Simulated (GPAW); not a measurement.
Entries from a set of simulations; values are calculated unless marked as measured.

### SrTe (Fm-3m): one start, several treatments of the self-energy

Symmetry: Fm-3m, No. 225, cubic system. Conventional cell: a = 6.712 Å, b = 6.712 Å, c = 6.712 Å, α = 90.00°, β = 90.00°, γ = 90.00°. Nearest to Sr lie 6 Te at 3.36 Å. Nearest to Te lie 6 Sr at 3.36 Å. Farther neighbours and most contacts between anions are not listed.

```xyz
2
Lattice="0.0000 3.3558 3.3558 3.3558 0.0000 3.3558 3.3558 3.3558 0.0000" Properties=species:S:1:pos:R:3 pbc="T T T"
Sr    0.0000    0.0000    0.0000
Te    3.3558    3.3558    3.3558
```

```
method                                  : DFT, PBE, plane waves, PAW (and 3 further levels or steps)
program                                 : GPAW 26.7.0
settings of one run                     : cutoff 450 eV, GPAW PAW setups 1.2.1 data release, 4×4×4 k-mesh, nbands 357
cost                                    : 6 runs, 8.8 min in all on 4 MPI ranks of Arm Neoverse V1, shared host (the runs of this entry)
notes                                   : The cell and positions are those that the Materials Project relaxed with its own functionals (PBE, PBE+U or r2SCAN), kept fixed. Limits: no spin-orbit coupling. Bands and cutoff are finite, so the gap is not at the basis limit. The miss can reach some tenths of an eV and take either sign; the mesh is an error of its own.
G0W0, Godby-Needs plasmon pole          : 2.879 eV
one-shot HSE06                          : 2.530 eV
G0W0, extrapolated in the cutoff        : 3.019 eV
one-shot PBE0                           : 3.212 eV
G0W0, full frequency, Hilbert transform : 2.867 eV
known limits                            : not at the basis limit; no spin-orbit coupling
```

One-shot HSE06: −0.349 eV against G0W0, Godby-Needs plasmon pole. G0W0, extrapolated in the cutoff: +0.140 eV against G0W0, Godby-Needs plasmon pole, at other bands or cutoff, so not like for like.

[Paths, hosts, dates, memory and timing lines, banners, echoed tables and standing remarks are left out of the program output.]

[Logs are printed without paths, hosts, clocks, repeated set-up lines and the standing remarks that a program may print on its own settings, such as how far it seeks lower states.]

[Runs of the session that timed out or met a known fault of the program may be left out.]

[Hosts, paths, dates, database ids (printed as entryN), source tags and the programs' standing remarks are cut or masked in the printed files.]
